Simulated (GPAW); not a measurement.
MgS (P6_3mc), treated twice.

```cif
data_structure
_symmetry_space_group_name_H-M 'P 1'
_symmetry_Int_Tables_number 1
_cell_length_a 4.0346
_cell_length_b 4.0346
_cell_length_c 6.4323
_cell_angle_alpha 90.000
_cell_angle_beta 90.000
_cell_angle_gamma 120.000
_cell_volume 90.68
loop_
_atom_site_label
_atom_site_type_symbol
_atom_site_fract_x
_atom_site_fract_y
_atom_site_fract_z
_atom_site_occupancy
Mg1 Mg 0.66667 0.33333 0.49575 1
Mg2 Mg 0.33333 0.66667 0.99575 1
S3 S 0.33333 0.66667 0.37924 1
S4 S 0.66667 0.33333 0.87924 1
```

The cell and positions are those that the Materials Project relaxed with its own functionals (PBE, PBE+U or r2SCAN), kept fixed. This is not the form that MgS usually takes at ambient conditions.

The first (GPAW, G0W0 on LDA, PAW, 3×3×2 mesh, 141 bands, screening to 78 eV, Godby-Needs plasmon pole) moved the gap on the mesh from 3.15 eV to 4.75 eV.

Q: What gap does the second give (GPAW, G0W0 on LDA, extrapolated in the cutoff, PAW, 3×3×2 mesh, screening to 130 eV, Godby-Needs plasmon pole)?

4.96 eV, that is +0.21 eV from the first. 

These stock PAW sets were not made for GW.

In the G0W0, extrapolated in the cutoff run levels were corrected at 1 k point alone, so a gap called «on the mesh» is the least over those, and an edge elsewhere would be missed.

Measured cost of this study's runs, whether or not they are used above (GPAW, LDA, MgS, 4 atoms, cutoff 450 eV), all on 4 MPI ranks of Arm Neoverse V2, shared host:

| run | k-mesh | bands | screening cutoff | frequencies | wall time |
| --- | --- | --- | --- | --- | --- |
| SCF | 6×6×4 | – | – | – | 5 s |
| states at fixed density | 3×3×2 | 315 | – | – | 16 s |
| G0W0 | 3×3×2 | 141 | 78 eV | plasmon pole | 9.1 s |
| G0W0 | 3×3×2 | – | 130 eV | plasmon pole | 54 s |

Each time is that of one step. Some steps read the files of earlier runs, which need not all be listed here.

[Paths, hosts, dates, memory and timing lines, banners, echoed tables and standing remarks are left out of the program output.]

[Logs are printed without paths, hosts, clocks, repeated set-up lines and the standing remarks that a program may print on its own settings, such as how far it seeks lower states.]

[Runs of the session that timed out or met a known fault of the program may be left out.]

[Hosts, paths, dates, database ids (printed as entryN), source tags and the programs' standing remarks are cut or masked in the printed files.]
